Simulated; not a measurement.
# Charge state +1 of Cu_Si in SiO2 (P3_121)

Wanted: the geometry of Cu_Si at charge +1 in SiO2 (P3_121), and the states that it brings. We take a cell of 72 host atoms with 1 Si taken out and 1 Cu put in.

Method: plane-wave PAW DFT, r2SCAN; relaxation and single points of a defect supercell at fixed charge in a uniform background.

## (1) The structure

The cell holds 72 atoms: 23 Si, 48 O and 1 Cu. Cell: a = 9.842 Å, b = 9.842 Å, c = 10.833 Å, α = 90.0°, β = 90.0°, γ = 120.0°. It derives from SiO2 (space group P3_121). Nearest the centre at fractional (0.266, 0.266, 0.500): Cu10 at 0.00 Å, O9 at 1.61 Å, O14 at 1.61 Å, O16 at 1.62 Å, O4 at 1.62 Å, Si30 at 3.06 Å, Si38 at 3.06 Å, Si12 at 3.06 Å. The cell carries charge +1.

Known beforehand: the electronic dielectric constant, (2.49, 2.49, 2.52), and the static one, (4.64, 4.64, 4.86), computed on the host (DFPT, PBEsol, on the r2SCAN cell), and a cell off the functional's own equilibrium shifts the ionic part.

The cell's shortest repeat is 9.8 Å.

The total moment is held at 4 μB.

## (2) Relaxing the atoms, r2SCAN

Each atom starts 0.05 Å or so off its site in a random direction: a symmetric start keeps its symmetry, and would miss off-centre moves and Jahn–Teller distortions. Forces are taken at one point at (¼, ¼, ¼). The cell holds 1 electron fewer than the neutral one, with a uniform background that keeps it neutral on the whole. The moment is locked at 4 μB to get this spin state; other moments, where tried, are runs of their own.

The input, qp1_M4.relax/input.yaml:

```yaml
crystal:
  lattice:
    - [9.84220413, 0.0, 0.0]
    - [-4.92110207, 8.52359881, 0.0]
    - [0.0, 0.0, 10.83306953]
  atoms:
    - { symbol: Si, position: [0.26551436, 0.26551436, 0.0] }
    - { symbol: Si, position: [0.0, 0.23448564, 0.33333333] }
    - { symbol: Si, position: [0.23448564, 0.0, 0.16666667] }
    - { symbol: O, position: [0.13451903, 0.2066065, 0.39229212] }
    - { symbol: O, position: [0.2933935, 0.42791253, 0.05895878] }
    - { symbol: O, position: [0.07208747, 0.36548097, 0.22562545] }
    - { symbol: O, position: [0.2066065, 0.13451903, 0.10770788] }
    - { symbol: O, position: [0.36548097, 0.07208747, 0.27437455] }
    - { symbol: O, position: [0.42791253, 0.2933935, 0.44104122] }
    - { symbol: Cu, position: [0.26551436, 0.26551436, 0.5], spin: 4.0 }
    - { symbol: Si, position: [0.0, 0.23448564, 0.83333333] }
    - { symbol: Si, position: [0.23448564, 0.0, 0.66666667] }
    - { symbol: O, position: [0.13451903, 0.2066065, 0.89229212] }
    - { symbol: O, position: [0.2933935, 0.42791253, 0.55895878] }
    - { symbol: O, position: [0.07208747, 0.36548097, 0.72562545] }
    - { symbol: O, position: [0.2066065, 0.13451903, 0.60770788] }
    - { symbol: O, position: [0.36548097, 0.07208747, 0.77437455] }
    - { symbol: O, position: [0.42791253, 0.2933935, 0.94104122] }
    - { symbol: Si, position: [0.26551436, 0.76551436, 0.0] }
    - { symbol: Si, position: [0.0, 0.73448564, 0.33333333] }
    - { symbol: Si, position: [0.23448564, 0.5, 0.16666667] }
    - { symbol: O, position: [0.13451903, 0.7066065, 0.39229212] }
    - { symbol: O, position: [0.2933935, 0.92791253, 0.05895878] }
    - { symbol: O, position: [0.07208747, 0.86548097, 0.22562545] }
    - { symbol: O, position: [0.2066065, 0.63451903, 0.10770788] }
    - { symbol: O, position: [0.36548097, 0.57208747, 0.27437455] }
    - { symbol: O, position: [0.42791253, 0.7933935, 0.44104122] }
    - { symbol: Si, position: [0.26551436, 0.76551436, 0.5] }
    - { symbol: Si, position: [0.0, 0.73448564, 0.83333333] }
    - { symbol: Si, position: [0.23448564, 0.5, 0.66666667] }
    - { symbol: O, position: [0.13451903, 0.7066065, 0.89229212] }
    - { symbol: O, position: [0.2933935, 0.92791253, 0.55895878] }
    - { symbol: O, position: [0.07208747, 0.86548097, 0.72562545] }
    - { symbol: O, position: [0.2066065, 0.63451903, 0.60770788] }
    - { symbol: O, position: [0.36548097, 0.57208747, 0.77437455] }
    - { symbol: O, position: [0.42791253, 0.7933935, 0.94104122] }
    - { symbol: Si, position: [0.76551436, 0.26551436, 0.0] }
    - { symbol: Si, position: [0.5, 0.23448564, 0.33333333] }
    - { symbol: Si, position: [0.73448564, 0.0, 0.16666667] }
    - { symbol: O, position: [0.63451903, 0.2066065, 0.39229212] }
    - { symbol: O, position: [0.7933935, 0.42791253, 0.05895878] }
    - { symbol: O, position: [0.57208747, 0.36548097, 0.22562545] }
    - { symbol: O, position: [0.7066065, 0.13451903, 0.10770788] }
    - { symbol: O, position: [0.86548097, 0.07208747, 0.27437455] }
    - { symbol: O, position: [0.92791253, 0.2933935, 0.44104122] }
    - { symbol: Si, position: [0.76551436, 0.26551436, 0.5] }
    - { symbol: Si, position: [0.5, 0.23448564, 0.83333333] }
    - { symbol: Si, position: [0.73448564, 0.0, 0.66666667] }
    - { symbol: O, position: [0.63451903, 0.2066065, 0.89229212] }
    - { symbol: O, position: [0.7933935, 0.42791253, 0.55895878] }
    - { symbol: O, position: [0.57208747, 0.36548097, 0.72562545] }
    - { symbol: O, position: [0.7066065, 0.13451903, 0.60770788] }
    - { symbol: O, position: [0.86548097, 0.07208747, 0.77437455] }
    - { symbol: O, position: [0.92791253, 0.2933935, 0.94104122] }
    - { symbol: Si, position: [0.76551436, 0.76551436, 0.0] }
    - { symbol: Si, position: [0.5, 0.73448564, 0.33333333] }
    - { symbol: Si, position: [0.73448564, 0.5, 0.16666667] }
    - { symbol: O, position: [0.63451903, 0.7066065, 0.39229212] }
    - { symbol: O, position: [0.7933935, 0.92791253, 0.05895878] }
    - { symbol: O, position: [0.57208747, 0.86548097, 0.22562545] }
    - { symbol: O, position: [0.7066065, 0.63451903, 0.10770788] }
    - { symbol: O, position: [0.86548097, 0.57208747, 0.27437455] }
    - { symbol: O, position: [0.92791253, 0.7933935, 0.44104122] }
    - { symbol: Si, position: [0.76551436, 0.76551436, 0.5] }
    - { symbol: Si, position: [0.5, 0.73448564, 0.83333333] }
    - { symbol: Si, position: [0.73448564, 0.5, 0.66666667] }
    - { symbol: O, position: [0.63451903, 0.7066065, 0.89229212] }
    - { symbol: O, position: [0.7933935, 0.92791253, 0.55895878] }
    - { symbol: O, position: [0.57208747, 0.86548097, 0.72562545] }
    - { symbol: O, position: [0.7066065, 0.63451903, 0.60770788] }
    - { symbol: O, position: [0.86548097, 0.57208747, 0.77437455] }
    - { symbol: O, position: [0.92791253, 0.7933935, 0.94104122] }
  host:
    repeats: [2, 2, 2]
    atoms:
      - { symbol: Si, position: [0.53102872, 0.53102872, 0.0] }
      - { symbol: Si, position: [0.0, 0.46897128, 0.66666667] }
      # ... 7 more atoms of the perfect host
total_charge: 1
basis:
  ecutwfc: 500
  xc_grid: 2
hamiltonian:
  xc: r2scan
  pseudopotentials: { kind: paw, paw: { folder: soft_1 } }
kpoints:
  mp_grid: { grid: [1, 1, 1], shift: [0.25, 0.25, 0.25] }
magnetization:
  spin_polarized: true
  initial_magnetization: 4
  spin_locking: { lock_magnetization: hard }
scf:
  occupations: { method: fixed }
  max_iter: 60
output:
  forces: true
  charged_corrections:
    epsilon: [2.49, 2.49, 2.52]
    static_epsilon: [4.64, 4.64, 4.86]
    defect_position: [0.265514, 0.265514, 0.5]
relax:
  f_tol: 0.02
  max_steps: 80
  random_displacement: { amplitude: 0.05, seed: 3186 }
checkpoint:
  write: "../qp1_M4.relax.run"
  compress: false
  write_wavefunctions: true
  write_every: 100000
```

The run is started by

```console
> dft run input.yaml --threads 4 --pin off --max-ram 15073MiB --backend cpu --events-out ev --progress --plain --runs-dir out
```

Numbers of over 12 decimals in the logs are rounded to 6 here.

Output:

```text
[... repeated set-up lines and file paths are left out, and long positions are rounded to six places ...]
Warning: This run holds its total moment fixed (magnetization.spin_locking.lock_magnetization: hard) and mixes its density by anderson or broyden (scf.mixing.algorithm, typed or taken by auto). [...]
Engine: dft, aarch64-unknown-linux-gnu
Pseudopotentials: kind: paw
Pseudopotential: Si, paw, valence charge 4, recommended cutoff 500 eV (meta_gga), soft_1/Si.paw
Pseudopotential: O, paw, valence charge 6, recommended cutoff 500 eV (meta_gga), soft_1/O.paw
Pseudopotential: Cu, paw, valence charge 19, recommended cutoff 500 eV (meta_gga), soft_1/Cu.paw
Functional definition: r2SCAN
  parameter k0 = 0.174
  parameter k1 = 0.065
  parameter a1 = 4.9479
  exchange = r2scan_x(k0 = k0, k1 = k1, a1 = a1)
  correlation = r2scan_c
Crystal: 72 atoms, lattice volume = 908.797 Å³
Basis set: ecut = 500 eV, 23025 PW (Γ), exchange–correlation on 144×144×160 points (8 copies of the dense FFT grid, shifted against one another)
Bands: 273, of which v1, the nominal top of the filled ones, is band 199 counted from 1 (198 counted from 0)
Symmetry: 1 space group operations
k-points: 1
Non-local potential: Si, projectors of the file, l = 0: 2, l = 1: 2, l = 2: 1
Non-local potential: O, projectors of the file, l = 0: 2, l = 1: 2, l = 2: 1
Non-local potential: Cu, projectors of the file, l = 0: 3, l = 1: 2, l = 2: 3, l = 3: 1
PAW form: soft (Blöchl's): semilocal exchange-correlation on the pseudo side does not see the compensation charge
PAW frozen core: Si, regenerated for the run's functional (the file was generated under x = pbe(κ = 0.804, μ = 0.219515), c = pbe(β = 0.066725))
PAW frozen core: O, regenerated for the run's functional (the file was generated under x = pbe(κ = 0.804, μ = 0.219515), c = pbe(β = 0.066725))
PAW frozen core: Cu, regenerated for the run's functional (the file was generated under x = pbe(κ = 0.804, μ = 0.219515), c = pbe(β = 0.066725))
PAW one-centre angular grid: Si, 302 points (default); XC on 160 Gauss nodes
PAW one-centre angular grid: O, 302 points (default); XC on 160 Gauss nodes
PAW one-centre angular grid: Cu, 590 points (default); XC on 160 Gauss nodes
Initial density: superposition of atomic densities (chi_scale 0.1, normalization cell, long waves kept (reshape's long-wave potential 0.45 eV rms))
Starting moments: Σ|m| = 4 μB on 1 of 72 sites
Initial wavefunctions: pseudopotential atomic-orbital guess
Functional: x = r2scan, c = r2scan; τ floored in thin density (d = 2e-4 eV/Å³)
SCF iter   1: F=—  HF=-48730.813994 eV  |F-HF|=—  |Δ(HF+E_count)|=         —  Δρ=1.17e-1 (↑7.71e-2 ↓1.17e-1)  dr2=2.12e2  dr2_τ=4.12e0  dr2_m=3.86e1  M=4.000 μB ∫|m|=4.184 μB  β_m=1.20  ethr=3.10e-3  ⟨swp⟩=5.0  Hψ=2023  notcnv=0  defer=138
preconditioner: auto → Resta (q_TF=auto, 2.378 Å⁻¹)  ε∞=2.7  [insulator: Δε(μ)=0.043 eV  Ē_g=18.876 eV  n_scr=212 (ndim 8)  ℏωp=24.3 eV  f_vac=0.008  ε∞_Penn≈2.7]
spin=Collinear: Resta preconditioning applied to the charge; magnetization (m = ρ↑ − ρ↓) channel mixes plain (no charge-response kernel on spin).
SCF iter   2: F=—  HF=-48693.756661 eV  |F-HF|=—  |Δ(HF+E_count)|=    3.71e1  Δρ=1.08e-1 (↑4.18e-2 ↓1.08e-1)  dr2=8.05e1  dr2_τ=6.79e-1  dr2_m=3.42e1  M=4.000 μB ∫|m|=4.848 μB  β_m=1.20  ethr=3.10e-3  ⟨swp⟩=4.0  Hψ=986  notcnv=0  defer=141  κ⁻¹=1.0e0(r=1)
SCF iter   3: F=—  HF=-48700.152814 eV  |F-HF|=—  |Δ(HF+E_count)|=    6.40e0  Δρ=3.72e-2 (↑2.63e-2 ↓3.72e-2)  dr2=2.31e1  dr2_τ=3.51e-1  dr2_m=2.90e0  M=4.000 μB ∫|m|=4.442 μB  β_m=1.20  ethr=3.10e-3  ⟨swp⟩=4.0  Hψ=1192  notcnv=0  defer=141  κ⁻¹=7.7e-2(r=2)
SCF iter   4: F=—  HF=-48698.066588 eV  |F-HF|=—  |Δ(HF+E_count)|=    2.09e0  Δρ=1.65e-2 (↑1.65e-2 ↓1.57e-2)  dr2=6.22e0  dr2_τ=1.09e-1  dr2_m=1.09e-1  M=4.000 μB ∫|m|=4.247 μB  β_m=1.20  ethr=3.10e-3  ⟨swp⟩=2.5  Hψ=919  notcnv=0  defer=143  κ⁻¹=2.0e-2(r=3)
SCF iter   5: F=—  HF=-48700.523494 eV  |F-HF|=—  |Δ(HF+E_count)|=    2.46e0  Δρ=1.47e-2 (↑1.02e-2 ↓1.47e-2)  dr2=3.25e0  dr2_τ=7.19e-2  dr2_m=2.02e-1  M=4.000 μB ∫|m|=4.251 μB  β_m=1.20  ethr=1.56e-3  ⟨swp⟩=2.5  Hψ=968  notcnv=0  defer=142  κ⁻¹=3.3e-3(r=4)
SCF iter   6: F=—  HF=-48700.981826 eV  |F-HF|=—  |Δ(HF+E_count)|=   4.58e-1  Δρ=1.17e-2 (↑8.16e-3 ↓1.17e-2)  dr2=1.65e0  dr2_τ=2.90e-2  dr2_m=1.76e-1  M=4.000 μB ∫|m|=4.276 μB  β_m=1.20  ethr=8.17e-4  ⟨swp⟩=3.0  Hψ=615  notcnv=0  defer=142  κ⁻¹=1.9e-3(r=5)
SCF iter   7: F=—  HF=-48701.482363 eV  |F-HF|=—  |Δ(HF+E_count)|=   5.01e-1  Δρ=4.85e-3 (↑4.12e-3 ↓4.85e-3)  dr2=4.23e-1  dr2_τ=9.25e-3  dr2_m=1.57e-2  M=4.000 μB ∫|m|=4.251 μB  β_m=1.20  ethr=4.14e-4  ⟨swp⟩=2.0  Hψ=769  notcnv=0  defer=142  κ⁻¹=5.4e-4(r=6)
SCF iter   8: F=—  HF=-48701.569825 eV  |F-HF|=—  |Δ(HF+E_count)|=   8.75e-2  Δρ=3.92e-3 (↑1.12e-3 ↓3.92e-3)  dr2=1.84e-1  dr2_τ=1.49e-3  dr2_m=2.48e-2  M=4.000 μB ∫|m|=4.228 μB  β_m=1.20  ethr=1.06e-4  ⟨swp⟩=3.0  Hψ=807  notcnv=0  defer=144  κ⁻¹=1.5e-4(r=7)
SCF iter   9: F=—  HF=-48701.570039 eV  |F-HF|=—  |Δ(HF+E_count)|=   2.14e-4  Δρ=2.00e-3 (↑6.92e-4 ↓2.00e-3)  dr2=6.88e-2  dr2_τ=1.06e-3  dr2_m=8.32e-3  M=4.000 μB ∫|m|=4.206 μB  β_m=1.20  ethr=4.63e-5  ⟨swp⟩=3.0  Hψ=509  notcnv=0  defer=144  κ⁻¹=6.6e-5(r=8)
[...]
relax step   8: F+E_penalty+E_count = -48706.19098826 eV  Δ(F+E_penalty+E_count) = -3.860e-4 eV  max|allowed force component| = 1.074e-2 eV/Å  Δτ_max = 0.0050 Å  (11 SCF iters, accepted)
NSCF: frozen V_eff on 1 k-points
the band table was solved once a step of the walk had ended and its energy, with any forces and stress, was formed, with the checks that follow a solve (2942 applications of the Hamiltonian). They found nothing against the state; [...]
iter 1 solved again at ethr=7.47e-12 eV; its pass at ethr=3.10e-3 eV (dr2=2.97e-8 eV) is discarded
SCF iter   1: F=—  HF=-48706.190988 eV  |F-HF|=—  |Δ(HF+E_count)|=         —  Δρ=1.36e-6 (↑8.89e-7 ↓1.36e-6)  dr2=2.96e-8  dr2_τ=5.90e-10  dr2_m=1.98e-9  M=4.000 μB ∫|m|=4.288 μB  β_m=1.20  ethr=7.47e-12  ⟨swp⟩=1.0  Hψ=1516  notcnv=0
SCF iter   2: F=-48706.190988 eV  HF=-48706.190988 eV  |F-HF|=1.01e-8  |Δ(HF+E_count)|=   6.92e-9  Δρ=1.02e-6 (↑7.34e-7 ↓1.02e-6)  dr2=1.33e-8  dr2_τ=2.90e-10  dr2_m=1.98e-9  M=4.000 μB ∫|m|=4.288 μB  ethr=7.44e-12  ⟨swp⟩=3.0  Hψ=1142  notcnv=0
SCF 9 converged in 2 iterations: F = -48706.190988 eV  dr2 = 1.33e-8
NSCF: frozen V_eff on 1 k-points
the band table was solved once a step of the walk had ended and its energy, with any forces and stress, was formed, with the checks that follow a solve (1891 applications of the Hamiltonian). They found nothing against the state; [...]
SCF converged after 2 iterations
Stability not checked: this state was not tested for a lower state beside it, because the mixer in use, unlike msr1, does not test its closes by its own steps (another_mixer; see scf.mixing.algorithm and scf.lower_state_search)
Magnetization: 4.0000 μB (201.0000 up, 197.0000 down)
Absolute magnetization: 4.2936 μB (∫|ρ↑−ρ↓|, with the PAW one-centre terms)
Spin contamination: 0.0182 ħ² per cell (⟨S²⟩ above its minimum at these occupations)
Per-site moments (μB) at R_I (Å): [(-9.172272882785603e-5, 0.665663), (-0.000411253, 0.661137), (-0.000152995, 0.663873), [... 69 left out ...]
Free energy (F): -48706.190988 eV
Harris-Foulkes:  -48706.190988 eV  (|F-HF|=1.01e-8)
Internal energy: -48706.190988 eV  (E = F + TS)
E sigma→0 (E₀):  -48706.190988 eV
Fermi energy:    2.068441 (↑ 2.049473, ↓ 2.068441) eV
--- Per-component energies (eV) ---
  E_band       = -2586.597831
  E_kinetic    = 9576.485510
  E_local      = -30807.400818  (includes V_loc(G=0)·N_el)
  E_nonlocal   = 3839.869056
  E_hartree    = 11825.813134
  E_xc         = -4716.148440
  E_vxc        = -6241.653265  (∫ρ·V_xc dr)
  E_paw        = -21685.776686  (= ΣΔE_a)
  E_vpaw       = -2997.414260  (= ΣTr[D̂ρ^β])
  E_aug_tail   = 0.013969  (compensation charges beyond the density's cutoff)
  E_vtau       = 391.870665  (kinetic-family band-sum trace: ∫τ·v_τ [+ j·A + Jᵃ·Aᵃ] dr)
  E_ewald      = -16735.454472
  E_core_change = -3.592242  (= ΣΔE_core)
  E_smearing   = -0.000000  (= −TS)
  E_closure    = -0.000000  (closes the sum)
  E_deformation_potential = 11.863311  (in the stress; not in F)
  Σ components = -48706.190988   (vs F -48706.190988, Δ=0.00e0)
--- Forces (eV/Å), atoms counted from 1 ---
  atom   1  Si     0.00200901    -0.00191637    -0.00325941
  atom   2  Si    -0.00264761     0.00103290     0.00154394
  [... 1 atom left out ...]
  atom   4  O      0.00544834    -0.00340532    -0.00227484
  [... 4 atoms left out ...]
  atom   9  O      0.00352043    -0.00106604    -0.00679613
  atom  10  Cu    -0.00347088    -0.00569438     0.00056897
  [... 1 atom left out ...]
  atom  12  Si     0.00660172     0.00148706    -0.00114861
  [... 1 atom left out ...]
  atom  14  O     -0.00111445     0.00675399     0.00437833
  [... 1 atom left out ...]
  atom  16  O     -0.00092807    -0.00199454     0.00142877
  [... 13 atoms left out ...]
  atom  30  Si    -0.00217519     0.00272851     0.00085042
  [... 1 atom left out ...]
  atom  32  O     -0.00126810    -0.00126146     0.00189033
  [... 5 atoms left out ...]
  atom  38  Si     0.00164413     0.00056870     0.00658928
  [... 34 atoms left out ...]
  max |Σ_I F_I| component: 9.63e-4 eV/Å
--- Charged-cell corrections in eV (Makov–Payne, q = +1.000 e, ε = [4.640, 4.640, 4.860]) ---
  F (periodic)     = -48706.190988  (uncorrected; the corrections below are reported, never added to it)
  E_corr1          = +0.447975  (monopole, q²α_M/2ε̄L, of the cell on which ε is isotropic)
  F Makov-Payne    = -48705.743014  (F + E_corr1; no measured alignment; for a localised charge, not one spread in a band: unchecked)
  no potential alignment in this run, which stands beside a crystal: run the host's input off dft write-host-input, and read the two finished runs by dft place-levels (neither reads a slab, a wire or a sheet, whose cell leaves a vacuum)
--- Band table (eV) ---
  k-point 0 ↑: bands = ["-116.6464", "-72.4623", "-72.4322", "-72.2502", [... 265 left out ...] "14.9913", "15.0502", "15.0856", "15.1220"]
  k-point 0 ↓: bands = ["-114.6336", "-70.4536", "-70.4485", "-70.3540", [... 265 left out ...] "15.0593", "15.0849", "15.1231", "15.1472"]
--- Relaxed structure (8 steps of the walk, 8 accepted, 0 SCFs on fresh bases) ---
  F+E_penalty+E_count = -48706.19098826 eV   max|allowed force component| = 1.074e-2 eV/Å
  atoms:
    - { symbol: Si, position: [0.269742, 0.270086, 9.588982587940117e-5] }
    - { symbol: Si, position: [-0.003578, 0.232092, 0.327078] }
    [... 1 atom left out ...]
    - { symbol: O, position: [0.135636, 0.197040, 0.372705] }
    [... 4 atoms left out ...]
    - { symbol: O, position: [0.454709, 0.293749, 0.450419] }
    - { symbol: Cu, position: [0.269348, 0.269502, 0.499788] }
    [... 1 atom left out ...]
    - { symbol: Si, position: [0.231426, -0.002730, 0.672950] }
    [... 1 atom left out ...]
    - { symbol: O, position: [0.294024, 0.454954, 0.549854] }
    [... 1 atom left out ...]
    - { symbol: O, position: [0.196599, 0.136751, 0.627707] }
    [... 13 atoms left out ...]
    - { symbol: Si, position: [0.229294, 0.509130, 0.671075] }
    [... 1 atom left out ...]
    - { symbol: O, position: [0.290711, 0.936184, 0.557558] }
    [... 5 atoms left out ...]
    - { symbol: Si, position: [0.508854, 0.229430, 0.328989] }
    [... 34 atoms left out ...]
```

Elapsed: 5.9 min, on 4 threads of Arm Neoverse V2, shared host; peak memory 3.7 GiB; 23 min of CPU time.

Relaxation path:

```tsv
step	energy less that of the first step (eV)	largest force component (eV/Å)
1	0.0000	8.1503
2	-2.6295	4.1379
3	-4.5269	0.8596
4	-4.5889	0.2230
5	-4.6050	0.1736
6	-4.6127	0.0623
7	-4.6137	0.0268
8	-4.6141	0.0107
```

The atoms that moved most (Å, from the sites as typed, ahead of the random displacement, the mean shift of all atoms taken out):

```tsv
atom	dx	dy	dz	length
O9	0.264	0.000	0.101	0.283
O14	-0.125	0.228	-0.099	0.278
O16	-0.107	0.016	0.216	0.242
O4	0.060	-0.084	-0.212	0.236
Si38	0.114	-0.046	-0.047	0.132
Si30	-0.094	0.075	0.047	0.129
O40	0.115	-0.033	-0.043	0.127
O34	-0.083	0.081	0.042	0.123
```

The largest force component ends at 0.0107 eV/Å, within the tolerance of 0.02 eV/Å. The energy fell by 4.61 eV, counted from the randomly displaced start.

Neighbours of Cu10 at the end:

```tsv
atom	distance (Å)
O4	1.788
O16	1.790
O9	1.799
O14	1.800
Si12	3.136
Si2	3.141
Si38	3.173
Si30	3.177
```

[end of part 1 of 2]

[Logs are printed without paths, hosts, clocks, repeated set-up lines and the standing remarks that a program may print on its own settings, such as how far it seeks lower states.]

[Hosts, paths, dates, database ids (printed as entryN), source tags and the programs' standing remarks are cut or masked in the printed files.]

[A defect's name tells the site on which it was built; relaxed atoms can leave that site.]

[For some hosts the program warned that the k-mesh of the response run may be too coarse for force constants and the static dielectric constant; such warnings are not shown here.]
